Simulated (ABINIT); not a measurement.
## BN (scaled on purpose to 1.08 of the tabulated volume): electron–phonon self-energy of the band edges in ABINIT

Wanted: Fan–Migdal and Debye–Waller terms at the band edges of BN (scaled on purpose to 1.08 of the tabulated volume), and their convergence with the wavevector mesh.

Main program and level: ABINIT 10.8.3; DFT LDA, scalar-relativistic, plane waves, PseudoDojo norm-conserving pseudopotentials.

This is a report of a sequence of runs, with most program output left out.

**1. Set-up**

It takes space group F-43m (No. 216, cubic). Conventional cell: a = 3.720 Å, b = 3.720 Å, c = 3.720 Å, α = 90.00°, β = 90.00°, γ = 90.00°. Nearest to B lie 4 N at 1.61 Å. N has 4 B at 1.61 Å nearest. Farther neighbours and most contacts between anions are not listed.

**2. Ground state**

The ground state, with its potential written out for the Sternheimer part of the self-energy.

The input, gs.abi:

```
# ground state
tolvrs 1.0d-16
prtden 1
prtwf 1

# basis, mesh and filling
ecut 42.0
ngkpt 8 8 8
nshiftk 1
shiftk 0.0 0.0 0.0
istwfk *1
occopt 1
nband 4
nstep 100
diemac 9.0
prtebands 0
prtgsr 0

# cell and atoms
acell 3*1.0 Angstrom
rprim 
    -1.860112861 0.0 1.860112861
    0.0 1.860112861 1.860112861
    -1.860112861 1.860112861 0.0
ntypat 2
znucl 5 7
natom 2
typat 1 2
xred 
    0.0 0.0 0.0
    0.75 0.75 0.75
pp_dirpath "./pseudo"
pseudos "B.upf, N.upf"

prtpot 1
```

On the command line:

```console
OMP_NUM_THREADS=1 mpirun -n 5 abinit gs.abi > gs.log
```

The job ended after 3.9 s (5 MPI ranks of Intel Xeon at 2.80GHz (Skylake/Cascade Lake), shared host; peak memory 0.07 GiB; 18 s of CPU time).

Numbers from this step:

| Item | Value |
| --- | --- |
| free energy | -365.1614 eV |
| volume per atom | 6.436 Å³ |
| pressure | -37.05 GPa |

The run ends at a pressure of -37.05 GPa.

**3. Phonons and first-order potentials**

Phonons and first-order potentials on the 4×4×4 mesh, with the field response for the long-range dipole terms.

The input, dfpt.abi:

```
ndtset 9

# common to the responses
getwfk_filepath "gso_WFK"
nqpt 1
kptopt 3
rfphon 1
rfatpol 1 2
rfdir 1 1 1
tolvrs 1.0d-08
prtpot 1
prtwf 0
prepgkk 0

# d/dk
qpt1 0.0 0.0 0.0
kptopt1 2
rfphon1 0
rfelfd1 2
iscf1 -3
tolvrs1 0.0
tolwfr1 1.0d-18
prtwf1 1
prtpot1 0

# zone centre: displacements and field
qpt2 0.0 0.0 0.0
kptopt2 2
rfelfd2 3
getddk2 1

# the other wavevectors
qpt3 0.25 0.0 0.0
qpt4 0.5 0.0 0.0
qpt5 0.25 0.25 0.0
qpt6 0.5 0.25 0.0
qpt7 -0.25 0.25 0.0
qpt8 0.5 0.5 0.0
qpt9 -0.25 0.5 0.25
getwfq_filepath3 "gso_WFK"
getwfq_filepath4 "gso_WFK"
getwfq_filepath5 "gso_WFK"
getwfq_filepath6 "gso_WFK"
getwfq_filepath7 "gso_WFK"
getwfq_filepath8 "gso_WFK"
getwfq_filepath9 "gso_WFK"

# basis, mesh and filling
ecut 42.0
ngkpt 8 8 8
nshiftk 1
shiftk 0.0 0.0 0.0
istwfk *1
occopt 1
nband 4
nstep 100
diemac 9.0
prtebands 0
prtgsr 0

# cell and atoms
acell 3*1.0 Angstrom
rprim 
    -1.860112861 0.0 1.860112861
    0.0 1.860112861 1.860112861
    -1.860112861 1.860112861 0.0
ntypat 2
znucl 5 7
natom 2
typat 1 2
xred 
    0.0 0.0 0.0
    0.75 0.75 0.75
pp_dirpath "./pseudo"
pseudos "B.upf, N.upf"
```

On the command line:

```console
OMP_NUM_THREADS=1 mpirun -n 5 abinit dfpt.abi > dfpt.log
```

The job ended after 11 min (5 MPI ranks; peak memory 0.11 GiB).

ε∞:

```
4.65 0.00 0.00
0.00 4.65 0.00
0.00 0.00 4.65
```

The ε∞ is isotropic, 4.65.

**4. Bands for the sum, k-mesh 4×4×4**

The sum over wavevectors needs wavefunctions at k + q, with a few empty bands.

The input, nscf4_14.abi:

```
# bands on the mesh of the sum
iscf -2
getden_filepath "gso_DEN"
tolwfr 1.0d-16
nbdbuf 4
prtwf 1

# basis, mesh and filling
ecut 42.0
ngkpt 4 4 4
nshiftk 1
shiftk 0.0 0.0 0.0
istwfk *1
occopt 1
nband 18
nstep 100
diemac 9.0
prtebands 0
prtgsr 0

# cell and atoms
acell 3*1.0 Angstrom
rprim 
    -1.860112861 0.0 1.860112861
    0.0 1.860112861 1.860112861
    -1.860112861 1.860112861 0.0
ntypat 2
znucl 5 7
natom 2
typat 1 2
xred 
    0.0 0.0 0.0
    0.75 0.75 0.75
pp_dirpath "./pseudo"
pseudos "B.upf, N.upf"
```

On the command line:

```console
OMP_NUM_THREADS=1 mpirun -n 5 abinit nscf4_14.abi > nscf4_14.log
```

It took 4.1 s on 5 MPI ranks; peak memory 0.07 GiB; 19 s of CPU time.

Numbers from this step:

```yaml
gap_on_the_mesh_of_this_run: 4.299 eV
```

**5. Self-energy, k-mesh 4×4×4, fine mesh 4×4×4**

The Fan–Migdal and Debye–Waller terms at the band edges. High empty bands enter by the Sternheimer equation, and the divergence of polar coupling at the zone centre is integrated analytically.

The input, eph_q4.abi:

```
# electron-phonon self-energy
optdriver 7
eph_task 4
getddb_filepath "merged_DDB"
getdvdb_filepath "merged_DVDB"
getwfk_filepath "nscf4_14o_WFK"
getpot_filepath "gso_POT"
ddb_ngqpt 4 4 4
eph_ngqpt_fine 4 4 4
eph_stern 1
eph_intmeth 1
zcut 0.01 eV
tmesh 0.0 100.0 9
gw_qprange 0
symsigma 1
eph_frohl_ntheta 12
nfreqsp 241
freqspmax 2.4 eV
prtphdos 0
mixprec 1
boxcutmin 1.1
tolwfr 1.0d-14

# basis, mesh and filling
ecut 42.0
ngkpt 4 4 4
nshiftk 1
shiftk 0.0 0.0 0.0
istwfk *1
occopt 1
nband 14
nstep 100
diemac 9.0
prtebands 0
prtgsr 0

# cell and atoms
acell 3*1.0 Angstrom
rprim 
    -1.860112861 0.0 1.860112861
    0.0 1.860112861 1.860112861
    -1.860112861 1.860112861 0.0
ntypat 2
znucl 5 7
natom 2
typat 1 2
xred 
    0.0 0.0 0.0
    0.75 0.75 0.75
pp_dirpath "./pseudo"
pseudos "B.upf, N.upf"
```

The input, mrgddb.in:

```
merged_DDB
merged
8
dfpto_DS2_DDB
dfpto_DS3_DDB
dfpto_DS4_DDB
dfpto_DS5_DDB
dfpto_DS6_DDB
dfpto_DS7_DDB
dfpto_DS8_DDB
dfpto_DS9_DDB
```

The input, mrgdv.in:

```
merged_DVDB
merged
28
dfpto_DS2_POT1
dfpto_DS2_POT4
dfpto_DS3_POT1
dfpto_DS3_POT2
dfpto_DS3_POT4
dfpto_DS3_POT5
dfpto_DS4_POT1
dfpto_DS4_POT2
dfpto_DS4_POT4
dfpto_DS4_POT5
dfpto_DS5_POT1
dfpto_DS5_POT4
dfpto_DS6_POT1
dfpto_DS6_POT2
dfpto_DS6_POT3
dfpto_DS6_POT4
dfpto_DS6_POT5
dfpto_DS6_POT6
dfpto_DS7_POT1
dfpto_DS7_POT3
dfpto_DS7_POT4
dfpto_DS7_POT6
dfpto_DS8_POT1
dfpto_DS8_POT4
dfpto_DS9_POT1
dfpto_DS9_POT2
dfpto_DS9_POT4
dfpto_DS9_POT5
```

On the command line:

```console
OMP_NUM_THREADS=1 mpirun -n 5 abinit eph_q4.abi > eph_q4.log
```

Run time: 5.3 s. Hardware: 5 MPI ranks; peak memory 0.08 GiB.

Bands 1 to 4 are filled; E_QP and Z are left blank where the level sits near a pole and the linearised equation fails. Self energy, by row:

```
T (K)   k1   k2  k3  band  E_KS (eV)  E_QP (eV)  E_QP - E_KS (eV)  Re Sigma(E_KS) (eV)  Im Sigma(E_KS) (eV)      Z  Fan-Migdal (eV)  Debye-Waller (eV)
    0    0    0   0     2      6.921      7.092             0.171                0.268               -0.001  0.637            -2.19              2.458
    0    0    0   0     3      6.921      7.092             0.171                0.268               -0.001  0.637            -2.19              2.458
    0    0    0   0     4      6.921      7.092             0.171                0.268               -0.001  0.637            -2.19              2.458
    0    0    0   0     5      15.25      15.05            -0.207               -0.358               -0.004  0.577           -1.936              1.578
    0    0    0   0     6      15.25      15.05            -0.207               -0.358               -0.004  0.577           -1.936              1.578
    0    0    0   0     7      15.25      15.05            -0.207               -0.358               -0.004  0.577           -1.936              1.578
  300    0    0   0     2      6.921      7.093             0.171                0.272               -0.001   0.63           -2.504              2.776
  300    0    0   0     3      6.921      7.093             0.171                0.272               -0.001   0.63           -2.504              2.776
  300    0    0   0     4      6.921      7.093             0.171                0.272               -0.001   0.63           -2.504              2.776
  300    0    0   0     5      15.25      15.04            -0.211               -0.376               -0.004  0.562           -2.135              1.759
  300    0    0   0     6      15.25      15.04            -0.211               -0.376               -0.004  0.562           -2.135              1.759
  300    0    0   0     7      15.25      15.04            -0.211               -0.376               -0.004  0.562           -2.135              1.759
  600    0    0   0     2      6.921      7.095             0.174                0.299               -0.001  0.582           -3.633              3.932
  600    0    0   0     3      6.921      7.095             0.174                0.299               -0.001  0.582           -3.633              3.932
  600    0    0   0     4      6.921      7.095             0.174                0.299               -0.001  0.582           -3.633              3.932
  600    0    0   0     5      15.25          -                 -               -0.457               -0.006      -           -2.903              2.446
  600    0    0   0     6      15.25          -                 -               -0.457               -0.006      -           -2.903              2.446
  600    0    0   0     7      15.25          -                 -               -0.457               -0.006      -           -2.903              2.446
    0  0.5  0.5   0     3      2.398      2.544             0.146                0.243               -0.006  0.602           -1.448              1.691
    0  0.5  0.5   0     4      2.398      2.544             0.146                0.243               -0.006  0.602           -1.448              1.691
    0  0.5  0.5   0     5      11.22         11             -0.22               -0.371               -0.007  0.592           -0.763              0.392
  300  0.5  0.5   0     3      2.398      2.546             0.148                0.254               -0.007  0.581            -1.65              1.904
  300  0.5  0.5   0     4      2.398      2.546             0.148                0.254               -0.007  0.581            -1.65              1.904
  300  0.5  0.5   0     5      11.22         11            -0.222               -0.377               -0.007  0.588           -0.814              0.437
  600  0.5  0.5   0     3      2.398          -                 -                0.302                -0.01      -           -2.386              2.689
  600  0.5  0.5   0     4      2.398          -                 -                0.302                -0.01      -           -2.386              2.689
  600  0.5  0.5   0     5      11.22      10.99            -0.227               -0.412               -0.008   0.55            -1.02              0.607
```

Non-adiabatic Allen-Heine-Cardona theory, fixed cell. The shift of the fundamental gap, on the mass shell by temperature:

```csv
temperature (K),"shift of the fundamental gap, on the mass shell (meV)"
0,-639
100,-639
200,-641
300,-649
400,-664
500,-685
600,-711
700,-741
800,-772
```

**6. Self-energy, k-mesh 8×8×8, fine mesh 8×8×8**

A denser mesh for the sum, with the potentials interpolated from the coarse one.

eph_q8.abi, as its differences from eph_q4.abi of step 5:

```diff
@@ -5,6 +5,6 @@
 getdvdb_filepath "merged_DVDB"
-getwfk_filepath "nscf4_14o_WFK"
+getwfk_filepath "nscf8_14o_WFK"
 getpot_filepath "gso_POT"
 ddb_ngqpt 4 4 4
-eph_ngqpt_fine 4 4 4
+eph_ngqpt_fine 8 8 8
 eph_stern 1
@@ -25,3 +25,3 @@
 ecut 42.0
-ngkpt 4 4 4
+ngkpt 8 8 8
 nshiftk 1
```

On the command line:

```console
OMP_NUM_THREADS=1 mpirun -n 5 abinit eph_q8.abi > eph_q8.log
```

Elapsed: 8.8 s, on 5 MPI ranks; peak memory 0.09 GiB; 42 s of CPU time.

Bands 1 to 4 are filled; E_QP and Z are left blank where the level sits near a pole and the linearised equation fails. Self energy, by row:

```
T (K)   k1   k2  k3  band  E_KS (eV)  E_QP (eV)  E_QP - E_KS (eV)  Re Sigma(E_KS) (eV)  Im Sigma(E_KS) (eV)      Z  Fan-Migdal (eV)  Debye-Waller (eV)
    0    0    0   0     2      6.921      7.102             0.181                0.217               -0.001  0.831           -2.314              2.532
    0    0    0   0     3      6.921      7.102             0.181                0.217               -0.001  0.831           -2.314              2.532
    0    0    0   0     4      6.921      7.102             0.181                0.217               -0.001  0.831           -2.314              2.532
    0    0    0   0     5      15.25          -                 -               -0.219               -0.014      -           -1.837              1.618
    0    0    0   0     6      15.25          -                 -               -0.219               -0.014      -           -1.837              1.618
    0    0    0   0     7      15.25          -                 -               -0.219               -0.014      -           -1.837              1.618
  300    0    0   0     2      6.921      7.104             0.183                0.222               -0.002  0.823           -2.732              2.955
  300    0    0   0     3      6.921      7.104             0.183                0.222               -0.002  0.823           -2.732              2.955
  300    0    0   0     4      6.921      7.104             0.183                0.222               -0.002  0.823           -2.732              2.955
  300    0    0   0     5      15.25          -                 -               -0.248               -0.022      -           -2.105              1.857
  300    0    0   0     6      15.25          -                 -               -0.248               -0.022      -           -2.105              1.857
  300    0    0   0     7      15.25          -                 -               -0.248               -0.022      -           -2.105              1.857
  600    0    0   0     2      6.921      7.121               0.2                0.257               -0.002  0.778           -4.018              4.275
  600    0    0   0     3      6.921      7.121               0.2                0.257               -0.002  0.778           -4.018              4.275
  600    0    0   0     4      6.921      7.121               0.2                0.257               -0.002  0.778           -4.018              4.275
  600    0    0   0     5      15.25          -                 -                -0.38               -0.081      -           -3.014              2.634
  600    0    0   0     6      15.25          -                 -                -0.38               -0.081      -           -3.014              2.634
  600    0    0   0     7      15.25          -                 -                -0.38               -0.081      -           -3.014              2.634
    0  0.5  0.5   0     3      2.398          -                 -                0.171               -0.369      -           -1.569               1.74
    0  0.5  0.5   0     4      2.398          -                 -                0.171               -0.369      -           -1.569               1.74
    0  0.5  0.5   0     5      11.22      11.01            -0.213               -0.243               -0.001  0.874           -0.645              0.402
  300  0.5  0.5   0     3      2.398          -                 -                 0.17                -0.38      -           -1.854              2.024
  300  0.5  0.5   0     4      2.398          -                 -                 0.17                -0.38      -           -1.854              2.024
  300  0.5  0.5   0     5      11.22         11            -0.218                -0.25               -0.001   0.87           -0.711              0.461
  600  0.5  0.5   0     3      2.398          -                 -                 0.16               -0.438      -           -2.758              2.918
  600  0.5  0.5   0     4      2.398          -                 -                 0.16               -0.438      -           -2.758              2.918
  600  0.5  0.5   0     5      11.22      10.97            -0.247               -0.292               -0.002  0.846           -0.946              0.654
```

Non-adiabatic Allen-Heine-Cardona theory, fixed cell. The shift of the fundamental gap, on the mass shell by temperature:

```csv
temperature (K),"shift of the fundamental gap, on the mass shell (meV)"
0,-460
100,-461
200,-464
300,-472
400,-490
500,-517
600,-549
700,-585
800,-623
```

On the mass shell the zero-point shift moves by +179 meV from the mesh before.

**7. Self-energy, k-mesh 16×16×16, fine mesh 16×16×16**

eph_q16.abi, as its differences from eph_q8.abi of step 6:

```diff
@@ -5,6 +5,6 @@
 getdvdb_filepath "merged_DVDB"
-getwfk_filepath "nscf8_14o_WFK"
+getwfk_filepath "nscf16_14o_WFK"
 getpot_filepath "gso_POT"
 ddb_ngqpt 4 4 4
-eph_ngqpt_fine 8 8 8
+eph_ngqpt_fine 16 16 16
 eph_stern 1
@@ -25,3 +25,3 @@
 ecut 42.0
-ngkpt 8 8 8
+ngkpt 16 16 16
 nshiftk 1
```

On the command line:

```console
OMP_NUM_THREADS=1 mpirun -n 5 abinit eph_q16.abi > eph_q16.log
```

Run time: 23 s. Hardware: 5 MPI ranks; peak memory 0.12 GiB; 1.9 min of CPU time.

Bands 1 to 4 are filled; E_QP and Z are left blank where the level sits near a pole and the linearised equation fails. Self energy, by row:

| T (K) | k1 | k2 | k3 | band | E_KS (eV) | E_QP (eV) | E_QP - E_KS (eV) | Re Sigma(E_KS) (eV) | Im Sigma(E_KS) (eV) | Z | Fan-Migdal (eV) | Debye-Waller (eV) |
| --- | --- | --- | --- | --- | --- | --- | --- | --- | --- | --- | --- | --- |
| 0 | 0 | 0 | 0 | 2 | 6.921 | 7.085 | 0.163 | 0.204 | -0.002 | 0.801 | -2.348 | 2.552 |
| 0 | 0 | 0 | 0 | 3 | 6.921 | 7.085 | 0.163 | 0.204 | -0.002 | 0.801 | -2.348 | 2.552 |
| 0 | 0 | 0 | 0 | 4 | 6.921 | 7.085 | 0.163 | 0.204 | -0.002 | 0.801 | -2.348 | 2.552 |
| 0 | 0 | 0 | 0 | 5 | 15.25 | - | - | -0.397 | -0.326 | - | -2.026 | 1.629 |
| 0 | 0 | 0 | 0 | 6 | 15.25 | - | - | -0.397 | -0.326 | - | -2.026 | 1.629 |
| 0 | 0 | 0 | 0 | 7 | 15.25 | - | - | -0.397 | -0.326 | - | -2.026 | 1.629 |
| 300 | 0 | 0 | 0 | 2 | 6.921 | 7.084 | 0.163 | 0.208 | -0.003 | 0.78 | -2.839 | 3.047 |
| 300 | 0 | 0 | 0 | 3 | 6.921 | 7.084 | 0.163 | 0.208 | -0.003 | 0.78 | -2.839 | 3.047 |
| 300 | 0 | 0 | 0 | 4 | 6.921 | 7.084 | 0.163 | 0.208 | -0.003 | 0.78 | -2.839 | 3.047 |
| 300 | 0 | 0 | 0 | 5 | 15.25 | - | - | -0.429 | -0.358 | - | -2.337 | 1.908 |
| 300 | 0 | 0 | 0 | 6 | 15.25 | - | - | -0.429 | -0.358 | - | -2.337 | 1.908 |
| 300 | 0 | 0 | 0 | 7 | 15.25 | - | - | -0.429 | -0.358 | - | -2.337 | 1.908 |
| 600 | 0 | 0 | 0 | 2 | 6.921 | 7.073 | 0.151 | 0.236 | -0.006 | 0.64 | -4.221 | 4.458 |
| 600 | 0 | 0 | 0 | 3 | 6.921 | 7.073 | 0.151 | 0.236 | -0.006 | 0.64 | -4.221 | 4.458 |
| 600 | 0 | 0 | 0 | 4 | 6.921 | 7.073 | 0.151 | 0.236 | -0.006 | 0.64 | -4.221 | 4.458 |
| 600 | 0 | 0 | 0 | 5 | 15.25 | - | - | -0.544 | -0.496 | - | -3.278 | 2.734 |
| 600 | 0 | 0 | 0 | 6 | 15.25 | - | - | -0.544 | -0.496 | - | -3.278 | 2.734 |
| 600 | 0 | 0 | 0 | 7 | 15.25 | - | - | -0.544 | -0.496 | - | -3.278 | 2.734 |
| 0 | 0.5 | 0.5 | 0 | 3 | 2.398 | - | - | 0.047 | -0.147 | - | -1.706 | 1.753 |
| 0 | 0.5 | 0.5 | 0 | 4 | 2.398 | - | - | 0.047 | -0.147 | - | -1.706 | 1.753 |
| 0 | 0.5 | 0.5 | 0 | 5 | 11.22 | 11.03 | -0.192 | -0.215 | -0.001 | 0.893 | -0.62 | 0.405 |
| 300 | 0.5 | 0.5 | 0 | 3 | 2.398 | - | - | 0.048 | -0.157 | - | -2.038 | 2.086 |
| 300 | 0.5 | 0.5 | 0 | 4 | 2.398 | - | - | 0.048 | -0.157 | - | -2.038 | 2.086 |
| 300 | 0.5 | 0.5 | 0 | 5 | 11.22 | 11.02 | -0.197 | -0.223 | -0.001 | 0.884 | -0.697 | 0.474 |
| 600 | 0.5 | 0.5 | 0 | 3 | 2.398 | - | - | 0.035 | -0.196 | - | -3.006 | 3.041 |
| 600 | 0.5 | 0.5 | 0 | 4 | 2.398 | - | - | 0.035 | -0.196 | - | -3.006 | 3.041 |
| 600 | 0.5 | 0.5 | 0 | 5 | 11.22 | 11 | -0.222 | -0.271 | -0.002 | 0.817 | -0.95 | 0.679 |

Non-adiabatic Allen-Heine-Cardona theory, fixed cell. Shift of the fundamental gap, on the mass shell against temperature:

```
temperature (K)  shift of the fundamental gap, on the mass shell (meV)
              0                                                   -419
            100                                                   -419
            200                                                   -422
            300                                                   -431
            400                                                   -450
            500                                                   -476
            600                                                   -507
            700                                                   -544
            800                                                   -583
```

On the mass shell the zero-point shift moves by +41 meV from the mesh before.

**8. Bands for the sum, k-mesh 24×24×24**

Against step 4, at the same geometry, the k-mesh changes.

nscf24_14.abi, as its differences from nscf4_14.abi of step 4:

```diff
@@ -9,3 +9,3 @@
 ecut 42.0
-ngkpt 4 4 4
+ngkpt 24 24 24
 nshiftk 1
```

The mesh is denser.

On the command line:

```console
OMP_NUM_THREADS=1 mpirun -n 5 abinit nscf24_14.abi > nscf24_14.log
```

Wall time 61 s (5 MPI ranks); peak memory 0.09 GiB; 5.1 min of CPU time.

(Continued in part 2 of 2.)

[Launcher and loader lines and one remark on files are left out of these logs.]

[Logs are printed without paths, hosts, clocks, repeated set-up lines and the standing remarks that a program may print on its own settings, such as how far it seeks lower states.]

[Hosts, paths, dates, database ids (printed as entryN), source tags and the programs' standing remarks are cut or masked in the printed files.]
